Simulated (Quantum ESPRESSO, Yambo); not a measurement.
# Excitons of TePb (Fm-3m): kernels and approximations, part 4 of 4

How far does the k mesh set the exciton binding of TePb (Fm-3m)?

Quantum ESPRESSO 7.5 and Yambo 5.3.0; PBE and many-body steps on it, plane waves. Known limits of the many-body steps: not at the basis limit; model gap, bands may invert with spin-orbit coupling; mesh may overstate the screening; no spin-orbit coupling; coarse k mesh; bindings not settled in the k mesh.

So far. Step 16 (Triplet (no exchange term)): The lowest triplet lies at 0.827 eV; without spin-orbit coupling triplets are dark, so no spectrum is read. Step 17 (Empty states on the mesh, 10×10×10 mesh, 38 bands): On this mesh the gap is 0.738 eV.

## (19) k mesh (10×10×10)

This step: Bethe-Salpeter equation on PBE with a scissors shift, plane waves, norm-conserving pseudopotentials.

File bse12.in:

```
optics
bss
bse
em1s
dipoles
rim_cut
RandQpts= 1000000
RandGvec= 1 RL
Chimod= "HARTREE"
BSKmod= "SEX"
BSEmod= "resonant"
BSSmod= "d"
BSENGexx= 20 Ry
BSENGBlk= 4 Ry
% BSEQptR
 1 | 1 |
%
% BSEBands
 22 | 25 |
%
% BEnRange
 0 | 3 | eV
%
% BDmRange
 0.1 | 0.1 | eV
%
BEnSteps= 61
% BLongDir
 1 | 0 | 0 |
%
% BndsRnXs
 14 | 38 |
%
NGsBlkXs= 4 Ry
% LongDrXs
 1 | 1 | 1 |
%
% KfnQP_E
 0.13 | 1.0 | 1.0 |
%
WRbsWF
FFTGvecs= 40 Ry
```

On the command line:

```bash
$ OMP_NUM_THREADS=1 mpirun -n 8 yambo -F bse12.in -J bse12 -C bse12 > bse12.log
```

Log:

```text
 Yambo, version 5.3.0

 [02] CORE Variables Setup
 =========================

  [... cell, symmetries and grids as in the set-up ...]

  [02.05] Energies & Occupations
  ==============================

  [X] === General ===
  [X] Electronic Temperature                        :  0.000000  0.000000 [eV K]
  [X] Bosonic    Temperature                        :  0.000000  0.000000 [eV K]
  [X] Finite Temperature mode                       : no
  [X] El. density                                   :  0.68189E+24 [cm-3]
[...]
==========================================================

   [BSE] Exchange components :   725
   [BSE] Correlation components :    65   385

    [08.01.05.01] Screened interaction header I/O
    =============================================

    [08.01.05.02] Main kernel loop
    ==============================

    [08.01.05.03] Wave-Function Phases
    ==================================

    [BSE] WF phases found       :  81.67110 [o/o]

   [08.01.06] BSE solver(s) @q1
   ============================

   [SLK-Digonalization]  Pools        :  2
   [SLK-Digonalization]  BLACS grid   :  2  2

   [08.01.07] Diago Solver @q1
   ===========================

 [11] Game Over & Game summary
```

This step gave:

```yaml
transitions_in_the_window: 4000
direct_gap_of_the_transition_levels: 0.8678 eV
lowest_state: 0.8367 eV
first_strong_exciton_over_a_fiftieth_of_the_strongest_listed: 0.8368 eV
binding_of_the_lowest_state_below_the_direct_gap: 0.03110 eV
coulomb_term_of_one_mesh_cell: 0.03761 eV
```

The binding is 0.83 times the screened Coulomb term of one mesh cell (0.04 eV), so it is not shown settled.

The lowest state lies at 0.837 eV, 0.031 eV under the direct gap.

The window of bands is narrower than in the first exciton run, so this row is not like for like with it.

The program warns that the window of bands cuts a degenerate level, which breaks the symmetry of states and spectrum.

## (20) Triplet (no exchange term)

bse13.in, as its differences from bse12.in of step 19:

```diff
@@ -12,3 +12,3 @@
 BSSmod= "d"
-BSENGexx= 20 Ry
+BSENGexx= 1 RL
 BSENGBlk= 4 Ry
```

On the command line:

```bash
$ OMP_NUM_THREADS=1 mpirun -n 8 yambo -F bse13.in -J bse13,bse12_W -C bse13 > bse13.log
```

Log:

```text
 Yambo, version 5.3.0

 [02] CORE Variables Setup
 =========================

  [... cell, symmetries and grids as in the set-up ...]

  [02.05] Energies & Occupations
  ==============================

  [X] === General ===
  [X] Electronic Temperature                        :  0.000000  0.000000 [eV K]
  [X] Bosonic    Temperature                        :  0.000000  0.000000 [eV K]
  [X] Finite Temperature mode                       : no
  [X] El. density                                   :  0.68189E+24 [cm-3]
[...]
=========================================

  [WARNING] [r,Vnl^pseudo] included in position and velocity dipoles.

  [WARNING] In case H contains other non local terms, these are neglected

 [07] Static Dielectric Matrix
 =============================

    [08.01.05.02] Main kernel loop
    ==============================

    [08.01.05.03] Wave-Function Phases
    ==================================

    [BSE] WF phases found       :  81.67110 [o/o]

   [08.01.06] BSE solver(s) @q1
   ============================

   [SLK-Digonalization]  Pools        :  2
   [SLK-Digonalization]  BLACS grid   :  2  2

   [08.01.07] Diago Solver @q1
   ===========================

 [11] Game Over & Game summary
```

The lowest triplet lies at 0.835 eV; without spin-orbit coupling triplets are dark, so no spectrum is read.

The program warns that the window of bands cuts a degenerate level, which breaks the symmetry of states and spectrum.

## (21) Spectrum in a wider window

File bse14.in:

```
optics
bss
bse
em1s
dipoles
rim_cut
RandQpts= 1000000
RandGvec= 1 RL
Chimod= "HARTREE"
BSKmod= "SEX"
BSEmod= "resonant"
BSSmod= "h"
BSENGexx= 20 Ry
BSENGBlk= 4 Ry
% BSEQptR
 1 | 1 |
%
% BSEBands
 21 | 30 |
%
% BEnRange
 0 | 6 | eV
%
% BDmRange
 0.1 | 0.1 | eV
%
BEnSteps= 121
% BLongDir
 1 | 0 | 0 |
%
% BndsRnXs
 14 | 38 |
%
NGsBlkXs= 4 Ry
% LongDrXs
 1 | 1 | 1 |
%
% KfnQP_E
 0.13 | 1.0 | 1.0 |
%
BSHayTrs= -0.02
FFTGvecs= 40 Ry
```

On the command line:

```bash
$ OMP_NUM_THREADS=1 mpirun -n 8 yambo -F bse14.in -J bse14,bse12_W -C bse14 > bse14.log
```

Log:

```text
 Yambo, version 5.3.0

 [02] CORE Variables Setup
 =========================

  [... cell, symmetries and grids as in the set-up ...]

  [02.05] Energies & Occupations
  ==============================

  [X] === General ===
  [X] Electronic Temperature                        :  0.000000  0.000000 [eV K]
  [X] Bosonic    Temperature                        :  0.000000  0.000000 [eV K]
  [X] Finite Temperature mode                       : no
  [X] El. density                                   :  0.68189E+24 [cm-3]
[...]
============================

   [08.01.07] Haydock Solver in the optics basis @q1 using the hermitian scheme
   ============================================================================

   Accuracy (requested)      : -0.020000 [o/o]

   [WARNING] [EPS_extend] Possible inaccuracy in the EPS prolungation

   [WARNING] [EPS_extend] Possible inaccuracy in the EPS prolungation

   [WARNING] [EPS_extend] Possible inaccuracy in the EPS prolungation

[...]
[WARNING] [EPS_extend] Possible inaccuracy in the EPS prolungation

   [WARNING] [EPS_extend] Possible inaccuracy in the EPS prolungation
   Iterations                :  114

 [11] Game Over & Game summary
```

This step gave:

```yaml
transitions_in_the_window: 21000
direct_gap_of_the_transition_levels: 0.8678 eV
```

The program warns that the window of bands cuts a degenerate level, which breaks the symmetry of states and spectrum.

## (22) The runs together

```
                       run      mesh  transitions  broadening (eV)  direct gap (eV)  lowest state (eV)  binding (eV)  mesh cell's term (eV)  tallest peak (eV)  height
                  excitons     4×4×4         1152              0.1            0.868              0.833         0.035                  0.066               1.35     111
triplet (no exchange term)     4×4×4         1152              0.1            0.868              0.806         0.062                  0.066                  -       -
            k mesh (6×6×6)     6×6×6         3240              0.1            0.868              0.822         0.045                  0.060               1.95     110
triplet (no exchange term)     6×6×6         3240              0.1            0.868              0.814         0.054                  0.060                  -       -
            k mesh (8×8×8)     8×8×8         3072              0.1            0.868              0.831         0.037                  0.046               1.85     105
triplet (no exchange term)     8×8×8         3072              0.1            0.868              0.827         0.041                  0.046                  -       -
         k mesh (10×10×10)  10×10×10         4000              0.1            0.868              0.837         0.031                  0.038               2.00    96.0
triplet (no exchange term)  10×10×10         4000              0.1            0.868              0.835         0.033                  0.038                  -       -
spectrum in a wider window  10×10×10        21000              0.1            0.868                  -             -                      -               2.00    98.7
```

## (23) Outcome

| Property | Result |
| --- | --- |
| excitons | lowest state 0.833 eV (not settled in the k mesh) |
| triplet (no exchange term) | lowest state 0.806 eV (not settled in the k mesh) |
| k mesh (6×6×6) | lowest state 0.822 eV (not settled in the k mesh) |
| triplet (no exchange term) | lowest state 0.814 eV (not settled in the k mesh) |
| k mesh (8×8×8) | lowest state 0.831 eV (not settled in the k mesh) |
| triplet (no exchange term) | lowest state 0.827 eV (not settled in the k mesh) |
| k mesh (10×10×10) | lowest state 0.837 eV (not settled in the k mesh) |
| triplet (no exchange term) | lowest state 0.835 eV (not settled in the k mesh) |
| spectrum in a wider window | tallest peak 2.0 eV |

**Reading.** On the 4×4×4 mesh the lowest exciton lies at 0.833 eV, 0.035 eV below the direct gap; one cell of the mesh carries a screened Coulomb term of 0.07 eV, so this binding is not shown settled. Triplet (no exchange term), against «excitons (4×4×4)»: the lowest state moves by −0.027 eV (keys changed: BSENGexx). Triplets are dark. k mesh (6×6×6), against «excitons (4×4×4)»: the lowest state moves by −0.010 eV (keys changed: BSEBands, the mesh and the band window). Triplet (no exchange term), against «k mesh (6×6×6)»: the lowest state moves by −0.008 eV (keys changed: BSENGexx). Triplets are dark. k mesh (8×8×8), against «k mesh (6×6×6)»: the lowest state moves by +0.008 eV (keys changed: BSEBands, the mesh and the band window). Triplet (no exchange term), against «k mesh (8×8×8)»: the lowest state stays within 0.01 eV (keys changed: BSENGexx). Triplets are dark. k mesh (10×10×10), against «k mesh (8×8×8)»: the lowest state stays within 0.01 eV (keys changed: BSEBands, the mesh and the band window). Triplet (no exchange term), against «k mesh (10×10×10)»: the lowest state stays within 0.01 eV (keys changed: BSENGexx). Triplets are dark. Spectrum in a wider window, against «k mesh (10×10×10)»: the tallest peak stays (keys changed: BSEBands, BSSmod, BSHayTrs, BEnRange, BEnSteps and the band window). A rigid shift treats all transitions alike. In the G0W0 table the openings from the upper filled bands to the empty bands at the same k run from +0.13 to +0.52 eV (median +0.42), where the shift is +0.13 eV, so peaks stand off by such differences. Lines within a few meV of each other can be one level split by numerical noise, or distinct levels. Screening is static and electronic alone, and only transitions inside the band window count. Where an edge is built on 6p states of lead, bismuth or thallium, scalar-relativistic gaps usually stand too wide, by a few tenths to over one eV. The RPA ε∞ on this mesh reaches over 25; with a narrow direct gap a coarse mesh can overstate it, and the correction is then too small. The many-body steps are scalar-relativistic: spin-orbit coupling is not in them.

[Paths, hosts, dates, memory and timing lines, banners, echoed tables and standing remarks are left out of the program output.]

[Logs are printed without paths, hosts, clocks, repeated set-up lines and the standing remarks that a program may print on its own settings, such as how far it seeks lower states.]

[Runs of the session that timed out or met a known fault of the program may be left out.]

[Hosts, paths, dates, database ids (printed as entryN), source tags and the programs' standing remarks are cut or masked in the printed files.]
